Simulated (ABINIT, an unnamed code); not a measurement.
# K2Te (Fm-3m): bands and cutoff in G0W0 with ABINIT

Wanted: a converged G0W0 gap of K2Te (Fm-3m), or an estimate of the limit.

Main program and level: ABINIT 10.8.3; LDA and many-body steps on it, plane waves.

The database entry behind the starting cell differs from later determinations by our own check (0.1 to 0.3 % short, probably kX units), so it need not match the best structure at ambient conditions.

**1. The starting structure**

It takes space group Fm-3m (No. 225, cubic). Conventional cell: a = 8.152 Å, b = 8.152 Å, c = 8.152 Å, α = 90.00°, β = 90.00°, γ = 90.00°. K has 4 Te at 3.53 Å nearest. Nearest to Te lie 8 K at 3.53 Å. Farther neighbours and most contacts between anions are not listed.

The cell and positions come from the Crystallography Open Database and are kept as given unless a step says otherwise. Spin-orbit coupling is left out unless a step names it.

**2. Empty states on the mesh, 2×2×2 mesh, 265 bands**

This step: ABINIT 10.8.3; DFT, LDA, plane waves, norm-conserving pseudopotentials.

The sums over transitions need many empty states on a uniform mesh; this step solves for them.

Input file run.abi:

```
acell 3*1.0 Angstrom
rprim 
  -0.000000000000 4.076000000000 4.076000000000
  4.076000000000 -0.000000000000 4.076000000000
  4.076000000000 4.076000000000 -0.000000000000
ntypat 2
znucl 19 52
natom 3
typat 1 1 2
xred 
  0.250000000000 0.250000000000 0.250000000000
  0.750000000000 0.750000000000 0.750000000000
  0.000000000000 0.000000000000 0.000000000000
pp_dirpath "pseudos"
pseudos "K.upf, Te.upf"
ecut 39
ngkpt 2 2 2
nshiftk 1
shiftk 0 0 0
kptopt 1
chksymbreak 0
iscf -2
irdden 1
istwfk *1
nband 265
nbdbuf 24
tolwfr 1e-09
nstep 60
prtvol 0
indata_prefix "in"
outdata_prefix "out"
tmpdata_prefix "tmp"
```

Command:

```console
$ OMP_NUM_THREADS=1 mpirun -n 3 abinit run.abi > log
```

Numbers of over 12 decimals in the logs are rounded to 6 here.

The program printed:

```text
.Version 10.8.3 of ABINIT. v10.8.2 released Aug 2026.

 Symmetries : space group Fm -3 m (#225); Bravais cF (face-center cubic)
[... echo of the input left out ...]
== DATASET  1 ==================================================================
-   mpi_nproc: 3, omp_nthreads: 1 (-1 if OMP is not activated)

--- !DatasetInfo
iteration_state: {dtset: 1, }
dimensions: {natom: 3, nkpt: 3, mband: 265, nsppol: 1, nspinor: 1, nspden: 1, mpw: 10777, }
cutoff_energies: {ecut:  39.0, pawecutdg:  -1.0, }
[...]
2.86496    2.86496    2.87837    2.89587    2.89591    2.89608    2.89720    2.89743
   2.90940    2.90964    2.91044    2.91287    2.91312    2.91399    2.91543    2.91608
   2.91797
 prteigrs : prtvol=0 or 1, do not print more k-points.

== END DATASET(S) ==============================================================
================================================================================

 -outvars: echo values of variables after computation  --------
            nband         265
             nkpt           3
          spgroup         225
 [... the other variables as echoed above ...]

 Calculation completed.
```

Run time: 4.1 min. Hardware: 3 MPI ranks of Intel Xeon Platinum 8259CL at 2.50GHz (Skylake/Cascade Lake), shared host; peak memory 0.45 GiB; 12 min of CPU time.

This step gave:

* gap: 1.962 eV
* k of the valence top: 0.5, 0, 0
* k of the conduction bottom: 0, 0, 0
* least direct gap: 2.020 eV
* k points computed: 3
* lowest point of the top converged band, above the valence top: 74.2087 eV

On this mesh the gap is 1.962 eV.

The density comes from a self-consistent run that is not shown.

**3. Screening, 2×2×2 mesh, 48 bands, screening to 62.6 eV**

The RPA dielectric matrix is built and inverted for each q.

This step: RPA screening on LDA, plane waves, norm-conserving pseudopotentials.

Changes to run.abi since step 2:

```diff
@@ -21,10 +21,11 @@
 chksymbreak 0
-iscf -2
-irdden 1
 istwfk *1
-nband 265
-nbdbuf 24
-tolwfr 1e-09
-nstep 60
-prtvol 0
+occopt 1
+irdwfk 1
+optdriver 3
+nband 48
+ecuteps 2.3
+inclvkb 2
+awtr 1
+symchi 1
 indata_prefix "in"
```

Command:

```console
$ OMP_NUM_THREADS=1 mpirun -n 4 abinit run.abi > log
```

The program printed:

```text
.Version 10.8.3 of ABINIT. v10.8.2 released Aug 2026.

 Symmetries : space group Fm -3 m (#225); Bravais cF (face-center cubic)
[... echo of the input left out ...]
== DATASET  1 ==================================================================
-   mpi_nproc: 4, omp_nthreads: 1 (-1 if OMP is not activated)

--- !DatasetInfo
iteration_state: {dtset: 1, }
dimensions: {natom: 3, nkpt: 3, mband: 48, nsppol: 1, nspinor: 1, nspden: 1, mpw: 10777, }
cutoff_energies: {ecut:  39.0, pawecutdg:  -1.0, }
electrons: {nelect:   4.20000000E+01, charge:   0.00000000E+00, occopt:   1.00000000E+00, tsmear:   1.00000000E-02, }

 SCREENING: Calculation of the susceptibility and dielectric matrices

 Based on a program developped by R.W. Godby, V. Olevano, G. Onida, and L. Reining.
 Incorporated in ABINIT by V. Olevano, G.-M. Rignanese, and M. Torrent.
.Using double precision arithmetic ; gwpc =  8

[... cell and pseudopotentials left out ...]
--------------------------------------------------------------------------------

 ==== K-mesh for the wavefunctions ====
 Number of points in the irreducible wedge :     3
[... list of points left out ...]
 Together with 48 symmetry operations and time-reversal symmetry
 yields     8 points in the full Brillouin Zone.

 ==== Q-mesh for the screening function ====
 Number of points in the irreducible wedge :     3
[... list of points left out ...]
 Together with 48 symmetry operations and time-reversal symmetry
 yields     8 points in the full Brillouin Zone.

 setmesh: FFT mesh size selected  =    40x   40x   40
          total number of points  =        64000

 vcoul_init : cutoff-mode = AUXILIARY_FUNCTION
 q-points for optical limit:   1
     1)      0.000010    0.000020    0.000030

- screening: taking advantage of time-reversal symmetry
- Maximum band index for partially occupied states nbvw = 21
- Remaining bands to be divided among processors   nbcw = 27
- Number of bands treated by each node ~6

 Number of electrons calculated from density =   42.0000; Expected =   42.0000
 average of density, n =  0.045954
 r_s =    1.7319
 omega_plasma =   20.6783 [eV]

 calculating chi0 at frequencies [eV] :
  1    0.000000E+00    0.000000E+00
  2    0.000000E+00    2.067834E+01

--------------------------------------------------------------------------------
  q-point number  1        q = ( 0.000000, 0.000000, 0.000000) [r.l.u.]
--------------------------------------------------------------------------------
[... chi0 elements left out ...]
 For q-point:  0.000010 0.000020 0.000030
  dielectric constant =   4.7617
  dielectric constant without local fields =   5.9602

  Average fulfillment of the sum rule on Im[epsilon] for q-point    1 :     25.08  [%]
[... wings left out ...]
  q-point number  2        q = ( 0.500000, 0.000000, 0.000000) [r.l.u.]
--------------------------------------------------------------------------------
[... chi0 elements left out ...]
  Average fulfillment of the sum rule on Im[epsilon] for q-point    2 :     32.88  [%]

 [... 1 further q-points ...]
```

The job ended after 11 s (4 MPI ranks; peak memory 0.96 GiB).

Numbers from this step:

| Property | Result |
| --- | --- |
| ε∞ with local fields, on this mesh, along the program's q direction | 4.762 |
| the same without local fields | 5.960 |
| plasma frequency | 20.68 eV |
| plane waves in the screening matrix | 169 |

Local fields lower ε∞ by 20 %. On a Γ-centred mesh this coarse the value itself is usually too large, while a short band sum pulls it down.

**4. 48 bands, 62.6 eV**

The self-energy is evaluated for the states that the input lists, and the levels follow from it, in one-shot runs by the linearised quasiparticle equation.

This step: G0W0 on LDA, plane waves, norm-conserving pseudopotentials.

Changes to run.abi since step 3:

```diff
@@ -24,8 +24,17 @@
 irdwfk 1
-optdriver 3
+optdriver 4
 nband 48
+gwcalctyp 0
+ecutsigx 39
+symsigma 1
+nkptgw 2
+kptgw 
+  0.5000000000 0.0000000000 0.0000000000
+  0.0000000000 0.0000000000 0.0000000000
+bdgw 
+  20 23
+  19 24
 ecuteps 2.3
-inclvkb 2
-awtr 1
-symchi 1
+irdscr 1
+ppmodel 1
 indata_prefix "in"
```

The program printed:

```text
.Version 10.8.3 of ABINIT. v10.8.2 released Aug 2026.

 Symmetries : space group Fm -3 m (#225); Bravais cF (face-center cubic)
[... echo of the input left out ...]
== DATASET  1 ==================================================================
-   mpi_nproc: 4, omp_nthreads: 1 (-1 if OMP is not activated)

--- !DatasetInfo
iteration_state: {dtset: 1, }
dimensions: {natom: 3, nkpt: 3, mband: 48, nsppol: 1, nspinor: 1, nspden: 1, mpw: 10777, }
cutoff_energies: {ecut:  39.0, pawecutdg:  -1.0, }
electrons: {nelect:   4.20000000E+01, charge:   0.00000000E+00, occopt:   1.00000000E+00, tsmear:   1.00000000E-02, }

 SIGMA: Calculation of the GW corrections

 Based on a program developped by R.W. Godby, V. Olevano, G. Onida, and L. Reining.
 Incorporated in ABINIT by V. Olevano, G.-M. Rignanese, and M. Torrent.
.Using double precision arithmetic ; gwpc =  8

[... cell and pseudopotentials left out ...]
--------------------------------------------------------------------------------

 ==== K-mesh for the wavefunctions ====
 Number of points in the irreducible wedge :     3
[... list of points left out ...]
 Together with 48 symmetry operations and time-reversal symmetry
 yields     8 points in the full Brillouin Zone.

 ==== Q-mesh for screening function ====
 Number of points in the irreducible wedge :     3
[... list of points left out ...]
 Together with 48 symmetry operations and time-reversal symmetry
 yields     8 points in the full Brillouin Zone.

 vcoul_init : cutoff-mode = AUXILIARY_FUNCTION
 q-points for optical limit:   1
     1)      0.000010    0.000020    0.000030
 setmesh: FFT mesh size selected  =    64x   64x   64
          total number of points  =       262144

 Number of electrons calculated from density =   42.0000; Expected =   42.0000
 average of density, n =  0.045954
 r_s =    1.7319
 omega_plasma =   20.6783 [eV]

 === KS Band Gaps ===
  >>>> For spin  1
   Minimum direct gap =   2.0205 [eV], located at k-point      :   0.0000  0.0000  0.0000
   Fundamental gap    =   1.9619 [eV], Top of valence bands at :   0.5000  0.0000  0.0000
                                       Bottom of conduction at :   0.0000  0.0000  0.0000
 SIGMA fundamental parameters:
 PLASMON POLE MODEL  1
 number of plane-waves for SigmaX                10777
 number of plane-waves for SigmaC and W            169
 number of plane-waves for wavefunctions         10777
 number of bands                                    48
 number of independent spin polarizations            1
 number of spinorial components                      1
 number of k-points in IBZ                           3
 number of q-points in IBZ                           3
 number of symmetry operations                      48
 number of k-points in BZ                            8
 number of q-points in BZ                            8
 number of frequencies for dSigma/dE                 9
 frequency step for dSigma/dE [eV]                0.25
 number of omega for Sigma on real axis              0
 max omega for Sigma on real axis  [eV]           0.00
 zcut for avoiding poles [eV]                     0.10

 EPSILON^-1 parameters (SCR file):
 dimension of the eps^-1 matrix on file            169
 dimension of the eps^-1 matrix used               169
 number of plane-waves for wavefunctions         10777
 number of bands                                    48
 number of q-points in IBZ                           3
 number of frequencies                               2
 number of real frequencies                          1
 number of imag frequencies                          1

 matrix elements of self-energy operator (all in [eV])

 Perturbative Calculation

--- !SelfEnergy_ee
iteration_state: {dtset: 1, }
kpoint     : [   0.500,    0.000,    0.000, ]
spin       : 1
KS_gap     :    3.786
QP_gap     :    5.090
Delta_QP_KS:    1.304
data: !SigmaeeData |
     Band     E0 <VxcDFT>   SigX SigC(E0)      Z dSigC/dE  Sig(E)    E-E0       E
       20   1.353 -11.612 -13.582   2.072   0.802  -0.246 -11.530   0.082   1.434
       21   1.353 -11.612 -13.582   2.072   0.802  -0.246 -11.530   0.082   1.434
       22   5.139  -7.490  -3.309  -2.511   0.830  -0.205  -6.104   1.386   6.525
       23   5.844  -7.187  -3.302  -2.455   0.827  -0.209  -6.004   1.183   7.027

--- !SelfEnergy_ee
iteration_state: {dtset: 1, }
kpoint     : [   0.000,    0.000,    0.000, ]
spin       : 1
KS_gap     :    2.020
QP_gap     :    3.056
Delta_QP_KS:    1.035
data: !SigmaeeData |
     Band     E0 <VxcDFT>   SigX SigC(E0)      Z dSigC/dE  Sig(E)    E-E0       E
       19   1.294 -11.435 -13.380   2.052   0.802  -0.246 -11.350   0.086   1.380
       20   1.294 -11.435 -13.380   2.052   0.802  -0.246 -11.350   0.086   1.380
       21   1.294 -11.435 -13.380   2.052   0.802  -0.246 -11.350   0.086   1.380
       22   3.315  -6.857  -3.076  -2.437   0.833  -0.200  -5.736   1.121   4.436
       23   6.207  -8.430  -3.601  -2.469   0.828  -0.207  -6.475   1.955   8.162
       24   6.207  -8.430  -3.601  -2.469   0.828  -0.207  -6.475   1.955   8.162

== END DATASET(S) ==============================================================
================================================================================

 -outvars: echo values of variables after computation  --------
           etotal      0.0000000000E+00
            nband          48
             nkpt           3
          spgroup         225
 [... the other variables as echoed above ...]

 Calculation completed.
```

It took 8.4 s on 4 MPI ranks; peak memory 1.3 GiB; 33 s of CPU time.

This step gave:

```
G0W0 gap on the points computed              : 3.002 eV
starting gap on the mesh                     : 1.962 eV
k of the valence top                         : 0.5, 0, 0
k of the conduction bottom                   : 0, 0, 0
Z at the valence top                         : 0.802
Z at the conduction bottom                   : 0.833
least direct G0W0 gap on the computed points : 3.056 eV
```

The gap on the mesh goes from 1.96 eV to 3.00 eV, a correction of +1.04 eV.

**5. Screening, 2×2×2 mesh, 110 bands, screening to 114.3 eV**

This step: RPA screening on LDA, plane waves, norm-conserving pseudopotentials.

Changes to run.abi since step 4:

```diff
@@ -24,17 +24,8 @@
 irdwfk 1
-optdriver 4
-nband 48
-gwcalctyp 0
-ecutsigx 39
-symsigma 1
-nkptgw 2
-kptgw 
-  0.5000000000 0.0000000000 0.0000000000
-  0.0000000000 0.0000000000 0.0000000000
-bdgw 
-  20 23
-  19 24
-ecuteps 2.3
-irdscr 1
-ppmodel 1
+optdriver 3
+nband 110
+ecuteps 4.2
+inclvkb 2
+awtr 1
+symchi 1
 indata_prefix "in"
```

The program printed:

```text
.Version 10.8.3 of ABINIT. v10.8.2 released Aug 2026.

 Symmetries : space group Fm -3 m (#225); Bravais cF (face-center cubic)
[... echo of the input left out ...]
== DATASET  1 ==================================================================
-   mpi_nproc: 4, omp_nthreads: 1 (-1 if OMP is not activated)

--- !DatasetInfo
iteration_state: {dtset: 1, }
dimensions: {natom: 3, nkpt: 3, mband: 110, nsppol: 1, nspinor: 1, nspden: 1, mpw: 10777, }
cutoff_energies: {ecut:  39.0, pawecutdg:  -1.0, }
electrons: {nelect:   4.20000000E+01, charge:   0.00000000E+00, occopt:   1.00000000E+00, tsmear:   1.00000000E-02, }

 SCREENING: Calculation of the susceptibility and dielectric matrices

 Based on a program developped by R.W. Godby, V. Olevano, G. Onida, and L. Reining.
 Incorporated in ABINIT by V. Olevano, G.-M. Rignanese, and M. Torrent.
.Using double precision arithmetic ; gwpc =  8

[... cell and pseudopotentials left out ...]
--------------------------------------------------------------------------------

 ==== K-mesh for the wavefunctions ====
 Number of points in the irreducible wedge :     3
[... list of points left out ...]
 Together with 48 symmetry operations and time-reversal symmetry
 yields     8 points in the full Brillouin Zone.

 ==== Q-mesh for the screening function ====
 Number of points in the irreducible wedge :     3
[... list of points left out ...]
 Together with 48 symmetry operations and time-reversal symmetry
 yields     8 points in the full Brillouin Zone.

 setmesh: FFT mesh size selected  =    45x   45x   45
          total number of points  =        91125

 vcoul_init : cutoff-mode = AUXILIARY_FUNCTION
 q-points for optical limit:   1
     1)      0.000010    0.000020    0.000030

- screening: taking advantage of time-reversal symmetry
- Maximum band index for partially occupied states nbvw = 21
- Remaining bands to be divided among processors   nbcw = 89
- Number of bands treated by each node ~22

 Number of electrons calculated from density =   42.0000; Expected =   42.0000
 average of density, n =  0.045954
 r_s =    1.7319
 omega_plasma =   20.6783 [eV]

 calculating chi0 at frequencies [eV] :
  1    0.000000E+00    0.000000E+00
  2    0.000000E+00    2.067834E+01

--------------------------------------------------------------------------------
  q-point number  1        q = ( 0.000000, 0.000000, 0.000000) [r.l.u.]
--------------------------------------------------------------------------------
[... chi0 elements left out ...]
 For q-point:  0.000010 0.000020 0.000030
  dielectric constant =   4.7979
  dielectric constant without local fields =   5.9917

  Average fulfillment of the sum rule on Im[epsilon] for q-point    1 :     45.51  [%]
[... wings left out ...]
  q-point number  2        q = ( 0.500000, 0.000000, 0.000000) [r.l.u.]
--------------------------------------------------------------------------------
[... chi0 elements left out ...]
  Average fulfillment of the sum rule on Im[epsilon] for q-point    2 :     50.25  [%]

 [... 1 further q-points ...]
```

Elapsed: 22 s, on 4 MPI ranks; peak memory 1.4 GiB; 89 s of CPU time.

This step gave:

```yaml
eps_infinity_with_local_fields_on_this_mesh_along_the_program_s_q_direction: 4.798
the_same_without_local_fields: 5.992
plasma_frequency: 20.68 eV
plane_waves_in_the_screening_matrix: 339
```

(Continued in part 2 of 2.)

[Paths, hosts, dates, memory and timing lines, banners, echoed tables and standing remarks are left out of the program output.]

[Logs are printed without paths, hosts, clocks, repeated set-up lines and the standing remarks that a program may print on its own settings, such as how far it seeks lower states.]

[Runs of the session that timed out or met a known fault of the program may be left out.]

[Hosts, paths, dates, database ids (printed as entryN), source tags and the programs' standing remarks are cut or masked in the printed files.]

[G0W0 gaps are taken among the corrected bands and points alone; a level outside them can change the order at an edge.]

[Where the unnamed code stands beside ABINIT at settings called matched, ABINIT's density can come from a denser mesh and the files from another edition; pairs whose starting gaps differed by over 0.03 eV were left out, so agreement reads better than it is.]
